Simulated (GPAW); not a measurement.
Records of electronic-structure calculations.

```xyz
2
Lattice="0.000 2.830 2.830 2.830 0.000 2.830 2.830 2.830 0.000" Properties=species:S:1:pos:R:3 pbc="T T T" subject="Optical response of AlAs" method="DFT, PBE, plane-wave PAW (GPAW data sets), scalar-relativistic, RPA, optical limit" program="GPAW 26.7.0" settings="response mesh 11×11×11, line width 0.15 eV, local field cutoff 50 eV, cutoff 500 eV, RPA kernel" cost="1 run, 3.8 s in all on 1 thread of Intel Xeon Platinum 8559C (Emerald Rapids), shared host (the runs of this entry)" notes="Excitons and phonon-assisted transitions are missing; PBE gaps are as a rule too small, which pulls the onset down and ε∞ up. Distinct maxima of Im ε, read by a parabola through the highest points, lie at 4.25 eV (23) and 4.97 eV (14)." electronic_dielectric_constant_eps_infinity_mean_over_x_y_and_z_by_symmetry_where_fewer_were_run_rpa="8.81" main_peak_of_im_epsilon_first_axis="4.25 eV"
As    4.246    4.246    4.246
Al    0.000    0.000    0.000
```

[Machine, clock and banner lines and Python warnings are left out of the logs.]

[Logs are printed without paths, hosts, clocks, repeated set-up lines and the standing remarks that a program may print on its own settings, such as how far it seeks lower states.]

[Hosts, paths, dates, database ids (printed as entryN), source tags and the programs' standing remarks are cut or masked in the printed files.]
